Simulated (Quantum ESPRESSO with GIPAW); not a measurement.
# Octahedral tilting in SrHfO3 seen by 87Sr: the anisotropy

Starting from the cubic perovskite, neighbouring octahedra are turned by θ about [001] in opposite senses, in all three directions (tilt system a⁰a⁰c⁻). The cell and the cations are held, so the in-plane bonds lengthen as 1/cos θ. GIPAW with PBEsol and plane-wave PAW files from pslibrary 1.0.0 recipes (Hf spn, Sr spn, O n), cutoffs 55 and 330 Ry, a 5×5×5 mesh in every shielding run (Quantum ESPRESSO with GIPAW, a patched development version), without spin-orbit coupling. The atoms are held where the series puts them. The cells were built for this series from an entry of the Crystallography Open Database, taken as a prototype, and need not be stable phases. σ∥ is along the axis of the site, [001].

One member of the series, SrHfO3 (I4/mcm) at 6 °, as used in the shielding run:

```
Hf Sr O
1.0
     0.00000    4.09000    4.09000
     4.09000    0.00000    4.09000
     4.09000    4.09000    0.00000
Hf Sr O
2 2 6
Direct
  0.00000 0.00000 0.00000
  0.50000 0.50000 0.50000
  0.25000 0.25000 0.25000
  0.75000 0.75000 0.75000
  0.77628 0.22372 0.27628
  0.27628 0.72372 0.22372
  0.25000 0.25000 0.75000
  0.22372 0.77628 0.72372
  0.72372 0.27628 0.77628
  0.75000 0.75000 0.25000
```

| angle θ (°) | θ² (deg²) | mean bond at Sr (Å) | σ∥ − σ⊥ of Sr (ppm) |
| --- | --- | --- | --- |
| 0 | 0.00 | 2.8921 | 0.00 |
| 1.5 | 2.25 | 2.8922 | 0.86 |
| 3 | 9.00 | 2.8927 | 3.44 |
| 4.5 | 20.25 | 2.8936 | 7.68 |
| 6 | 36.00 | 2.8947 | 13.59 |
| 7.5 | 56.25 | 2.8963 | 21.16 |
| 9 | 81.00 | 2.8981 | 30.43 |
| 10.5 | 110.25 | 2.9004 | ? |
| 12 | 144.00 | 2.9030 | 54.70 |

**Task.** Fit σ∥ − σ⊥ of Sr against x, the square of the angle in deg²; judge whether a straight line is enough, and predict the withheld row (x = 110.25 deg²).

1. The 8 known rows give Σx = 348.75, Σy = 131.86, Σx² = 32253.1875 and Σxy = 12209.5350.

2. Slope b = (nΣxy − ΣxΣy)/(nΣx² − (Σx)²) = 0.37896 and intercept a = (Σy − bΣx)/n = -0.0379037 ppm.

3. Residuals y − a − bx, in the order of the table: +0.04, +0.05, +0.07, +0.04, -0.01, -0.12, -0.23, +0.17 ppm; r.m.s. 0.11 ppm, R² = 1.000. Their r.m.s. is under 0.5 % of the range, so a line is enough, whatever slight bend remains.

4. At x = 110.25 deg², inside the fitted range, the line gives 41.74 ppm.

5. The run gives 41.56 ppm. The line misses by +0.18 ppm; that is within twice the r.m.s. of the fit.

On the line the σ∥ − σ⊥ of Sr rises by 3.8 ppm for 10 deg² of θ². Turning by −θ gives the same structure shifted by one cell, so a mean over an element is even in θ: hence the fit against θ². At x = 0 the site is cubic and the anisotropy vanishes, which a free intercept need not respect. The tensors are without the macroscopic shape term.

Measured cost of this study's runs, whether or not they are used above (PBEsol, SrHfO3, 10 atoms, cutoff 55 Ry), on shared hosts:

| program | run | k-mesh | hardware | runs | wall time |
| --- | --- | --- | --- | --- | --- |
| Quantum ESPRESSO's pw.x | SCF | 4×4×4 | 4 MPI ranks of AMD EPYC (Zen 3) | 1 | 4.9 min |
| Quantum ESPRESSO's pw.x | SCF | 5×5×5 | 4 MPI ranks of AMD EPYC (Zen 3) | 1 | 6 min |
| Quantum ESPRESSO's gipaw.x | NMR shieldings | 5×5×5 | 4 MPI ranks of AMD EPYC (Zen 3) | 1 | 41 min |
| Quantum ESPRESSO's pw.x | SCF | 4×4×4 | 4 MPI ranks of Arm Neoverse V1 | 8 | 1.9 to 3.2 min each |
| Quantum ESPRESSO's pw.x | SCF | 5×5×5 | 4 MPI ranks of Arm Neoverse V1 | 8 | 2.5 to 5 min each |
| Quantum ESPRESSO's gipaw.x | NMR shieldings | 5×5×5 | 4 MPI ranks of Arm Neoverse V1 | 8 | 14 to 27 min each |

Each time is that of one step. Some steps read the files of earlier runs, which need not all be listed here.

[Logs are printed without paths, hosts, clocks, repeated set-up lines and the standing remarks that a program may print on its own settings, such as how far it seeks lower states.]

[Hosts, paths, dates, database ids (printed as entryN), source tags and the programs' standing remarks are cut or masked in the printed files.]

[This study's Quantum ESPRESSO runs used a patched development version (8.0dev).]
